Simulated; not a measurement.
# The gap of AlH3 (R-3c): a ladder of methods and an error budget, part 2 of 3

Wanted: the gap of AlH3 (R-3c) by functionals, hybrids and G0W0, carried to the basis limit, with what remains uncertain.

Density functionals, hybrids, G0W0, plane waves, PAW. Known limits of the many-body steps: not at the basis limit.

So far. Step 4 (HSE06): The gap stands +0.45 eV against r2SCAN. Step 5 (PBE0): The gap stands +1.18 eV against r2SCAN.

In doubt: masses and optical values from hybrid runs of this build are listed as unsure (step 10), which bears on the screening that GW takes from such a start.

### Step 6. Dielectric tensor

ε∞ sets how strongly the crystal screens. Perturbation theory gives it with local fields and without a sum over empty bands.

This step: dielectric response by perturbation theory, r2SCAN, plane waves, PAW.

Contents of input.yaml:

```yaml
crystal:
  lattice:
    - [2.22465, 1.2844022764, 3.9345666667]
    - [-2.22465, 1.2844022764, 3.9345666667]
    - [0.0, -2.5688045527, 3.9345666667]
  atoms:
    - { symbol: Al, position: [0.0, 0.0, 0.0] }
    - { symbol: Al, position: [0.5, 0.5, 0.5] }
    - { symbol: H, position: [0.878, 0.622, 0.25] }
    - { symbol: H, position: [0.25, 0.878, 0.622] }
    - { symbol: H, position: [0.622, 0.25, 0.878] }
    - { symbol: H, position: [0.122, 0.378, 0.75] }
    - { symbol: H, position: [0.75, 0.122, 0.378] }
    - { symbol: H, position: [0.378, 0.75, 0.122] }
kpoints:
  mp_grid: { grid: [6, 6, 6] }
hamiltonian:
  xc: r2scan
scf:
  occupations: { method: fixed }
dielectric: {}
```

Run with:

```sh
$ dft run input.yaml --threads 3 --pin off --max-ram 64512MiB --backend cuda --events-out ev --progress --plain --runs-dir out --devices 1 --max-vram 24GiB  # rebuilt from the run's record
```

Numbers of over 12 decimals in the logs are rounded to 6 here.

The program printed:

```text
GPUs: using 1 of 1 available (devices: 1).
[...]
GPU FFT provider: cuFFT
GPU libraries: cuBLAS 13.8.2, cuFFT 12.4.0, cuSOLVER 12.3.4
Crystal: 8 atoms, lattice volume = 67.454 Å³
Basis set: ecut = 500 eV, 1701 PW (Γ), exchange–correlation on 144×144×144 points (64 copies of the dense FFT grid, shifted against one another)
Bands: 14, of which v1, the nominal top of the filled ones, is band 6 counted from 1 (5 counted from 0)
Symmetry: 12 space group operations
k-points: 68 of 216 (irreducible under 2 space group operations, time reversal used)
[...]
GPU buffer pool allocated for 46656 grid points (all kernels)
[...]
SCF iter   1: F=—  HF=-1177.012503 eV  |F-HF|=—  |Δ(HF+E_count)|=         —  Δρ=4.11e-3  dr2=1.15e-2  dr2_τ=3.12e-2  ethr=1.77e-3  ⟨swp⟩=4.4  Hψ=5001  notcnv=0  defer=361
[...]
SCF iter   8: F=-1177.042497 eV  HF=-1177.042497 eV  |F-HF|=1.82e-12  |Δ(HF+E_count)|=  5.78e-10  Δρ=1.85e-7  dr2=1.87e-11  dr2_τ=5.22e-13  ethr=1.00e-12  ⟨swp⟩=6.2  Hψ=5863  notcnv=0
SCF 1 converged in 8 iterations: F = -1177.042497 eV  dr2 = 1.87e-11
[...]
the response reads at least the filled bands of the reference SCF and the lowest empty band at each k-point, and that SCF's band table does not vouch for those bands. The notice of the band table in this run's record says why
[...]
NSCF: frozen V_eff on 1 k-points
[...]
DFPT response loops at Γ: preconditioner auto → none (the input reference at scf.mixing.eps_inf says where Resta's filter doesn't serve); β = 0.50; Broyden in place of MSR1
[...]
SCF converged after 8 iterations
Free energy (F): -1177.042497 eV
[...]
Internal energy: -1177.042497 eV  (E = F + TS)
E sigma→0 (E₀):  -1177.042497 eV
Fermi energy:    0.763382 eV
[...]
--- Band table (eV; the first three rows and the last of 68) ---
  k-point 0: bands = [... 2 lower, -1.0294, -1.0294, 0.6783, 0.6783, 3.7252, 7.3564, 7.4029, 7.4029, ... 4 higher]
  k-point 1: bands = [... 2 lower, -1.4911, -1.0799, 0.3479, 0.4993, 4.3290, 6.9753, 7.2025, 7.7273, ... 4 higher]
  k-point 2: bands = [... 2 lower, -1.2522, -1.0937, -0.2879, -0.0292, 5.0045, 6.0607, 7.8546, 8.3671, ... 4 higher]
  k-point 67: bands = [... 2 lower, -0.4931, -0.4931, -0.4931, -0.4931, 6.3368, 6.3368, 9.8991, 9.8991, ... 4 higher]
--- Dielectric response (ions clamped): 3 representative field directions + reference, inside a basis on a mesh of 216 k-points (Σ response iterations 12) ---
  ε∞ (high-frequency dielectric tensor):
        4.053237     0.000000     0.000000
        0.000000     4.053237     0.000000
        0.000000     0.000000     4.202843
  Born effective charges Z* (e; rows j = field, columns β = displacement):
    site 0:
         2.63276    0.45242   -0.00000
        -0.45242    2.63276    0.00000
         0.00000    0.00000    2.80907
    site 1:
         2.63276   -0.45242    0.00000
         0.45242    2.63276    0.00000
[...]
site 2:
[...]
site 3:
[...]
site 4:
[...]
site 5:
[...]
site 6:
[...]
0.34085    0.19679   -0.93636
    site 7:
        -0.99639    0.20578   -0.34550
         0.20578   -0.75878    0.19948
        -0.34085    0.19679   -0.93636
  Z* charge neutrality: 1.815e-3 e pre-enforcement
  solved inside a basis spanned on kpoints, on 6×6×6 k-points, its susceptibility summed on 10×10×10: ε∞ is read to err by 1.0e-2, Z* by 1.1e-2 e (field_mesh: kpoints solves on kpoints); Z* is corrected for what the basis lacks
```

Wall time 22 s (1 × NVIDIA H100 80GB HBM3 (shared by 3 runs) with 3 threads of AMD EPYC 7R13 (Zen 3), shared host); peak memory 2 GiB.

Numbers from this step:

| Property | Result |
| --- | --- |
| stated error of ε∞ | 0.01 |

One over ε∞ averages 0.24, near the quarter of exact exchange in PBE0.

High-frequency dielectric tensor:

```
4.05 0.00 0.00
0.00 4.05 0.00
0.00 0.00 4.20
```

### Step 7. G0W0, 4×4×4 mesh, 99 empty bands, screening to 75 eV

G0W0 replaces the xc potential by the self-energy, built once from these orbitals. Only a window of levels is corrected, while the sums run over the empty bands that the input names.

This step: G0W0 on r2SCAN, plane waves, PAW.

Edit input.yaml of step 6 so:

```diff
@@ -15,3 +15,3 @@
 kpoints:
-  mp_grid: { grid: [6, 6, 6] }
+  mp_grid: { grid: [4, 4, 4] }
 hamiltonian:
@@ -20,2 +20,7 @@
   occupations: { method: fixed }
-dielectric: {}
+gw:
+  n_empty_bands: 99
+  ecut_chi: 75
+  qp_bands: [v2, c2]
+  qp_kpoints: band_edges
+  screening: { model: contour_deformation }
```

The program printed:

```text
GPUs: using 1 of 1 available (devices: 1).
[...]
GPU FFT provider: cuFFT
GPU libraries: cuBLAS 13.8.2, cuFFT 12.4.0, cuSOLVER 12.3.4
Crystal: 8 atoms, lattice volume = 67.454 Å³
Basis set: ecut = 500 eV, 1701 PW (Γ), exchange–correlation on 144×144×144 points (64 copies of the dense FFT grid, shifted against one another)
Bands: 14, of which v1, the nominal top of the filled ones, is band 6 counted from 1 (5 counted from 0)
[...]
1     8      6.5135    -5.5211    -3.7503    -9.9362  0.8177     7.1825     7.1783  root
[...]
12     5     -0.4932   -16.2520     2.6476   -12.6168  0.7821    -1.4933    -1.4808  root
    12     6     -0.4932   -16.2520     2.6476   -12.6168  0.7821    -1.4933    -1.4808  root
    12     7      6.3367    -5.7619    -3.7594   -10.1770  0.8183     6.9965     6.9924  root
    12     8      6.3367    -5.7619    -3.7594   -10.1770  0.8183     6.9965     6.9924  root
[key lines of the parts left out:]
SCF converged after 6 iterations
Free energy (F): -1177.041654 eV
Fermi energy:    0.759845 eV
```

Run time: 6.1 s. Hardware: 1 × NVIDIA H100 80GB HBM3 (shared by 3 runs) with 3 threads; peak memory 1.2 GiB; 7.9 s of CPU time.

This step gave:

| Quantity | Value |
| --- | --- |
| bands summed | 105 |
| RPA ε∞ on this mesh (eigenvalues) | 3.651, 3.651, 3.803 |
| plane waves in the screening matrix | 101 |
| G0W0 gap on the mesh | 4.637 eV |
| k of the valence top | 0, 0.25, 0.25 |
| k of the conduction bottom | 0, 0, 0 |
| starting gap on the mesh | 2.965 eV |
| least direct G0W0 gap on the computed points | 4.728 eV |

The gap on the mesh goes from 2.97 eV to 4.64 eV, a correction of +1.67 eV. Between the two edge states, bare exchange in place of the xc potential would open the gap by 7.32 eV, and correlation takes back 5.65 eV. The start differs from the 2.94 eV found before because this mesh misses an edge.

### Step 8. G0W0, 4×4×4 mesh, 281 empty bands, screening to 150 eV

Another rung: the empty bands reach about as high as the screening cutoff, so the two stay in balance.

Edit input.yaml of step 7 so:

```diff
@@ -21,4 +21,4 @@
 gw:
-  n_empty_bands: 99
-  ecut_chi: 75
+  n_empty_bands: 281
+  ecut_chi: 150
   qp_bands: [v2, c2]
```

The program printed:

```text
GPUs: using 1 of 1 available (devices: 1).
[...]
GPU FFT provider: cuFFT
GPU libraries: cuBLAS 13.8.2, cuFFT 12.4.0, cuSOLVER 12.3.4
Crystal: 8 atoms, lattice volume = 67.454 Å³
Basis set: ecut = 500 eV, 1701 PW (Γ), exchange–correlation on 144×144×144 points (64 copies of the dense FFT grid, shifted against one another)
Bands: 14, of which v1, the nominal top of the filled ones, is band 6 counted from 1 (5 counted from 0)
[...]
1     8      6.5135    -5.5211    -3.8685    -9.9362  0.8171     7.0629     7.0601  root
[...]
12     5     -0.4932   -16.2520     2.3904   -12.6168  0.7789    -1.7584    -1.7380  root
    12     6     -0.4932   -16.2520     2.3904   -12.6168  0.7789    -1.7584    -1.7380  root
    12     7      6.3367    -5.7619    -3.8729   -10.1770  0.8178     6.8816     6.8789  root
    12     8      6.3367    -5.7619    -3.8729   -10.1770  0.8178     6.8816     6.8789  root
[key lines of the parts left out:]
SCF converged after 6 iterations
Free energy (F): -1177.041654 eV
Fermi energy:    0.759845 eV
```

It took 8.4 s on 1 × NVIDIA H100 80GB HBM3 (shared by 3 runs) with 3 threads; peak memory 1.4 GiB.

Numbers from this step:

* bands summed: 287
* RPA ε∞ on this mesh (eigenvalues): 3.648, 3.648, 3.800
* plane waves in the screening matrix: 295
* G0W0 gap on the mesh: 4.791 eV
* k of the valence top: 0, -0.5, -0.5
* k of the conduction bottom: 0, 0, 0
* starting gap on the mesh: 2.965 eV
* least direct G0W0 gap on the computed points: 4.896 eV

Against the run with 4×4×4 mesh, 99 empty bands, screening to 75 eV, the gap moves by +0.15 eV.

### Step 9. G0W0, 4×4×4 mesh, 605 empty bands, screening to 250 eV

Edit input.yaml of step 8 so:

```diff
@@ -21,4 +21,4 @@
 gw:
-  n_empty_bands: 281
-  ecut_chi: 150
+  n_empty_bands: 605
+  ecut_chi: 250.0
   qp_bands: [v2, c2]
```

The program printed:

```text
GPUs: using 1 of 1 available (devices: 1).
[...]
GPU FFT provider: cuFFT
GPU libraries: cuBLAS 13.8.2, cuFFT 12.4.0, cuSOLVER 12.3.4
Crystal: 8 atoms, lattice volume = 67.454 Å³
Basis set: ecut = 500 eV, 1701 PW (Γ), exchange–correlation on 144×144×144 points (64 copies of the dense FFT grid, shifted against one another)
Bands: 14, of which v1, the nominal top of the filled ones, is band 6 counted from 1 (5 counted from 0)
Symmetry: 12 space group operations
[...]
k-points: 13 of 64
[...]
GPU buffer pool allocated for 46656 grid points (all kernels)
[...]
SCF iter   1: F=—  HF=-1177.011571 eV  |F-HF|=—  |Δ(HF+E_count)|=         —  Δρ=4.14e-3  dr2=1.16e-2  dr2_τ=3.12e-2  ethr=1.77e-3  ⟨swp⟩=4.2  Hψ=956  notcnv=0  defer=63
[...]
SCF iter   6: F=-1177.041654 eV  HF=-1177.041653 eV  |F-HF|=1.07e-7  |Δ(HF+E_count)|=   4.02e-7  Δρ=1.38e-5  dr2=9.16e-8  dr2_τ=1.62e-9  ethr=8.33e-10  ⟨swp⟩=5.9  Hψ=1101  notcnv=0
SCF 1 converged in 6 iterations: F = -1177.041654 eV  dr2 = 9.16e-8
[...]
G₀W₀ screening: q 1/13
[... further progress lines ...]
[...]
SCF converged after 6 iterations
Free energy (F): -1177.041654 eV
[...]
Internal energy: -1177.041654 eV  (E = F + TS)
E sigma→0 (E₀):  -1177.041654 eV
Fermi energy:    0.759845 eV
[...]
--- Band table (eV; the first three rows and the last of 13) ---
  k-point 0: bands = [... 2 lower, -1.0295, -1.0295, 0.6783, 0.6783, 3.7250, 7.3563, 7.4027, 7.4027, ... 4 higher]
  k-point 1: bands = [... 2 lower, -1.4079, -1.1053, 0.0303, 0.2687, 4.7355, 6.5135, 7.3820, 7.8934, ... 4 higher]
  k-point 2: bands = [... 2 lower, -0.9543, -0.9543, -0.5907, -0.5907, 5.3978, 5.3978, 9.1016, 9.1016, ... 4 higher]
  k-point 12: bands = [... 2 lower, -0.4932, -0.4932, -0.4932, -0.4932, 6.3367, 6.3367, 9.8990, 9.8990, ... 4 higher]
[...]
0     5      0.6783   -15.8667     1.9755   -12.5638  0.7879    -0.6688    -0.6491  root
     0     6      0.6783   -15.8667     1.9755   -12.5638  0.7879    -0.6688    -0.6491  root
     0     7      3.7250    -7.8247    -3.5159   -11.9249  0.8176     4.3118     4.3093  root
     0     8      7.3563    -3.5424    -3.9551    -7.8542  0.8250     7.7143     7.7131  root
     1     5      0.0303   -15.9421     2.1368   -12.4734  0.7830    -1.3231    -1.3014  root
     1     6      0.2687   -16.0051     2.0671   -12.6097  0.7851    -1.0802    -1.0594  root
     1     7      4.7355    -7.1879    -3.6474   -11.3886  0.8166     5.2912     5.2887  root
     1     8      6.5135    -5.5211    -3.9072    -9.9362  0.8170     7.0239     7.0215  root
     2     5     -0.5907   -16.1380     2.2953   -12.5088  0.7782    -1.9484    -1.9245  root
     2     6     -0.5907   -16.1380     2.2953   -12.5088  0.7782    -1.9484    -1.9245  root
     2     7      5.3978    -5.8271    -3.7213   -10.0441  0.8211     5.8955     5.8934  root
     2     8      5.3978    -5.8271    -3.7213   -10.0441  0.8211     5.8955     5.8934  root
     3     5     -1.1185   -15.9380     2.4393   -12.1638  0.7730    -2.4800    -2.4533  root
     3     6      0.7598   -15.6265     1.9088   -12.4080  0.7895    -0.5685    -0.5498  root
     3     7      5.7992    -7.6767    -3.8070   -12.0517  0.8086     6.3702     6.3673  root
     3     8      7.1699    -3.9172    -3.8908    -8.1406  0.8238     7.5035     7.5024  root
     4     5     -1.2379   -16.0349     2.4553   -12.2619  0.7717    -2.5818    -2.5557  root
     4     6      0.6010   -16.0610     1.9830   -12.7598  0.7874    -0.7365    -0.7171  root
     4     7      6.9072    -6.1193    -3.9664   -10.6005  0.8109     7.4247     7.4220  root
     4     8      7.4644    -4.9059    -4.0305    -9.3679  0.8146     7.8977     7.8958  root
     6     5     -2.3065   -16.5445     2.9227   -12.2574  0.7577    -3.7049    -3.6709  root
     6     6      0.7521   -15.2794     1.8515   -12.1376  0.7908    -0.5562    -0.5383  root
     6     7      6.9109    -4.5795    -3.8078    -8.7100  0.8218     7.2345     7.2336  root
     6     8      8.9093    -6.5081    -4.3319   -11.3650  0.7907     9.4383     9.4342  root
[...]
11     5      0.1080   -16.1436     2.0958   -12.7311  0.7837    -1.2293    -1.2086  root
    11     6      0.1080   -16.1436     2.0958   -12.7311  0.7837    -1.2293    -1.2086  root
    11     7      7.3213    -4.8942    -3.9990    -9.3401  0.8151     7.7702     7.7682  root
    11     8      7.3213    -4.8942    -3.9990    -9.3401  0.8151     7.7702     7.7682  root
    12     5     -0.4932   -16.2520     2.2976   -12.6168  0.7783    -1.8544    -1.8307  root
    12     6     -0.4932   -16.2520     2.2976   -12.6168  0.7783    -1.8544    -1.8307  root
    12     7      6.3367    -5.7619    -3.9103   -10.1770  0.8177     6.8438     6.8415  root
    12     8      6.3367    -5.7619    -3.9103   -10.1770  0.8177     6.8438     6.8415  root
```

Elapsed: 17 s, on 1 × NVIDIA H100 80GB HBM3 (shared by 3 runs) with 3 threads; peak memory 2.2 GiB; 29 s of CPU time.

Numbers from this step:

```
bands summed                                 : 611
RPA ε∞ on this mesh (eigenvalues)            : 3.648, 3.648, 3.800
plane waves in the screening matrix          : 587
q-points in the mesh                         : 64
G0W0 gap on the mesh                         : 4.848 eV
k of the valence top                         : 0, -0.5, -0.5
k of the conduction bottom                   : 0, 0, 0
starting gap on the mesh                     : 2.965 eV
Z at the valence top                         : 0.7908
Z at the conduction bottom                   : 0.8176
least direct G0W0 gap on the computed points : 4.958 eV
```

Against the run with 4×4×4 mesh, 281 empty bands, screening to 150 eV, the gap moves by +0.06 eV.

Limits: finite bands, cutoff and mesh. v1 is the top filled band, c1 the lowest empty one. Levels before and after the correction, in eV, zero at the valence-band top of each column:

```csv
,conduction bottom,valence top
Kohn-Sham,2.97,0.00
G0W0,4.85,0.00
```

|  | level | occupation | energy (eV) |
| --- | --- | --- | --- |
| Kohn-Sham | Γ v2-v1 | 2 | -0.082 |
| Kohn-Sham | Γ c1 | 0 | 2.965 |
| Kohn-Sham | Γ c2 | 0 | 6.596 |
| Kohn-Sham | (0 -0.5 -0.5) v2 | 2 | -3.066 |
| Kohn-Sham | (0 -0.5 -0.5) v1 | 2 | -0.008 |
| Kohn-Sham | (0 -0.5 -0.5) c1 | 0 | 6.151 |
| Kohn-Sham | (0 -0.5 -0.5) c2 | 0 | 8.149 |
| G0W0 | Γ v2-v1 | 2 | -0.111 |
| G0W0 | Γ c1 | 0 | 4.848 |
| G0W0 | Γ c2 | 0 | 8.251 |
| G0W0 | (0 -0.5 -0.5) v2 | 2 | -3.133 |
| G0W0 | (0 -0.5 -0.5) v1 | 2 | 0.000 |
| G0W0 | (0 -0.5 -0.5) c1 | 0 | 7.772 |
| G0W0 | (0 -0.5 -0.5) c2 | 0 | 9.972 |

How the two edges are built up, in eV (the quasiparticle level is the starting level plus Σx plus Σc less Vxc):

| run | edge | start | Σx | Σc | Vxc | Z | QP |
| --- | --- | --- | --- | --- | --- | --- | --- |
| 105 bands | valence top | 0.76 | -15.63 | 2.30 | -12.41 | 0.79 | -0.16 |
| 105 bands | conduction bottom | 3.73 | -7.82 | -3.34 | -11.92 | 0.82 | 4.48 |
| 287 bands | valence top | 0.75 | -15.28 | 1.95 | -12.14 | 0.79 | -0.44 |
| 287 bands | conduction bottom | 3.73 | -7.82 | -3.47 | -11.92 | 0.82 | 4.35 |
| 611 bands | valence top | 0.75 | -15.28 | 1.85 | -12.14 | 0.79 | -0.54 |
| 611 bands | conduction bottom | 3.73 | -7.82 | -3.52 | -11.92 | 0.82 | 4.31 |

### Step 10. G0W0@HSE06, 4×4×4 mesh, 605 empty bands, screening to 250 eV

One-shot GW remembers its start. Another functional's orbitals and levels show by how much.

This step: G0W0 on HSE06, plane waves, PAW.

Edit input.yaml of step 9 so:

```diff
@@ -17,3 +17,3 @@
 hamiltonian:
-  xc: r2scan
+  xc: hse06
 scf:
```

The program printed:

```text
GPUs: using 1 of 1 available (devices: 1).
[...]
GPU FFT provider: cuFFT
GPU libraries: cuBLAS 13.8.2, cuFFT 12.4.0, cuSOLVER 12.3.4
Crystal: 8 atoms, lattice volume = 67.454 Å³
Basis set: ecut = 420 eV, 1309 PW (Γ)
Bands: 14, of which v1, the nominal top of the filled ones, is band 6 counted from 1 (5 counted from 0)
Symmetry: 12 space group operations
[...]
k-points: 13 of 64
[...]
1     7      4.8199    -7.1999    -3.5997   -11.3085  0.8277     5.3305     5.3287  root
     1     8      6.6520    -5.5055    -3.8364    -9.7585  0.8279     7.0701     7.0687  root
[...]
12     5     -1.0129   -16.1877     2.0896   -13.0639  0.7932    -2.0588    -2.0471  root
    12     6     -1.0129   -16.1877     2.0896   -13.0639  0.7932    -2.0588    -2.0471  root
    12     7      6.4549    -5.7546    -3.8412   -10.0324  0.8287     6.8930     6.8914  root
    12     8      6.4549    -5.7546    -3.8412   -10.0324  0.8287     6.8930     6.8914  root
[key lines of the parts left out:]
Free energy (F): -1171.401717 eV
Fermi energy:    0.346311 eV
```

It took 50 s on 1 × NVIDIA H100 80GB HBM3 (shared by 3 runs) with 3 threads; peak memory 2.1 GiB; 68 s of CPU time.

This step gave:

- bands summed: 611
- RPA ε∞ on this mesh (eigenvalues): 3.444, 3.444, 3.574
- plane waves in the screening matrix: 587
- G0W0 gap on the mesh: 5.062 eV
- k of the valence top: 0, -0.5, -0.5
- k of the conduction bottom: 0, 0, 0
- starting gap on the mesh: 3.414 eV
- least direct G0W0 gap on the computed points: 5.183 eV

Against the run with 4×4×4 mesh, 605 empty bands, screening to 250 eV on r2SCAN, the gap moves by +0.21 eV, while the start moved by +0.45 eV.

### Step 11. G0W0@r2SCAN, 4×4×4 mesh, 605 empty bands, screening to 250 eV, plasmon pole

A plasmon pole stands in for the full frequency dependence of the screening; this run shows what that costs in accuracy.

This step: G0W0 on r2SCAN, plane waves, PAW.

Edit input.yaml of step 10 so:

```diff
@@ -17,3 +17,3 @@
 hamiltonian:
-  xc: hse06
+  xc: r2scan
 scf:
@@ -25,2 +25,2 @@
   qp_kpoints: band_edges
-  screening: { model: contour_deformation }
+  screening: { model: godby_needs }
```

The program printed:

```text
GPUs: using 1 of 1 available (devices: 1).
[...]
GPU FFT provider: cuFFT
GPU libraries: cuBLAS 13.8.2, cuFFT 12.4.0, cuSOLVER 12.3.4
Crystal: 8 atoms, lattice volume = 67.454 Å³
Basis set: ecut = 500 eV, 1701 PW (Γ), exchange–correlation on 144×144×144 points (64 copies of the dense FFT grid, shifted against one another)
Bands: 14, of which v1, the nominal top of the filled ones, is band 6 counted from 1 (5 counted from 0)
[...]
1     8      6.5135    -5.5211    -3.8555    -9.9362  0.8199     7.0755     7.0731  root
[...]
12     5     -0.4932   -16.2520     2.3719   -12.6168  0.7847    -1.7709    -1.7565  root
    12     6     -0.4932   -16.2520     2.3719   -12.6168  0.7847    -1.7709    -1.7565  root
    12     7      6.3367    -5.7619    -3.8582   -10.1770  0.8207     6.8960     6.8936  root
    12     8      6.3367    -5.7619    -3.8582   -10.1770  0.8207     6.8960     6.8936  root
[key lines of the parts left out:]
SCF converged after 6 iterations
Free energy (F): -1177.041654 eV
Fermi energy:    0.759845 eV
```

Elapsed: 26 s, on 1 × NVIDIA H100 80GB HBM3 (shared by 3 runs) with 3 threads; peak memory 3.6 GiB; 56 s of CPU time.

This step gave:

```yaml
bands_summed: 611
plasmon_pole_fit_frequency: 15.66 eV
rpa_eps_infinity_on_this_mesh_eigenvalues: 3.648, 3.648, 3.800
plane_waves_in_the_screening_matrix: 587
g0w0_gap_on_the_mesh: 4.822 eV
k_of_the_valence_top: 0, -0.5, -0.5
k_of_the_conduction_bottom: 0, 0, 0
starting_gap_on_the_mesh: 2.965 eV
least_direct_g0w0_gap_on_the_computed_points: 4.929 eV
```

Against the run with 4×4×4 mesh, 605 empty bands, screening to 250 eV, the gap moves by −0.03 eV.

[end of part 2 of 3]

[Paths, hosts, dates, memory and timing lines, banners, echoed tables and standing remarks are left out of the program output.]

[Logs are printed without paths, hosts, clocks, repeated set-up lines and the standing remarks that a program may print on its own settings, such as how far it seeks lower states.]

[Runs of the session that timed out or met a known fault of the program may be left out.]

[Cells called generated may have been cut or substituted from an entry of the Crystallography Open Database or the Materials Project.]

[Hosts, paths, dates, database ids (printed as entryN), source tags and the programs' standing remarks are cut or masked in the printed files.]
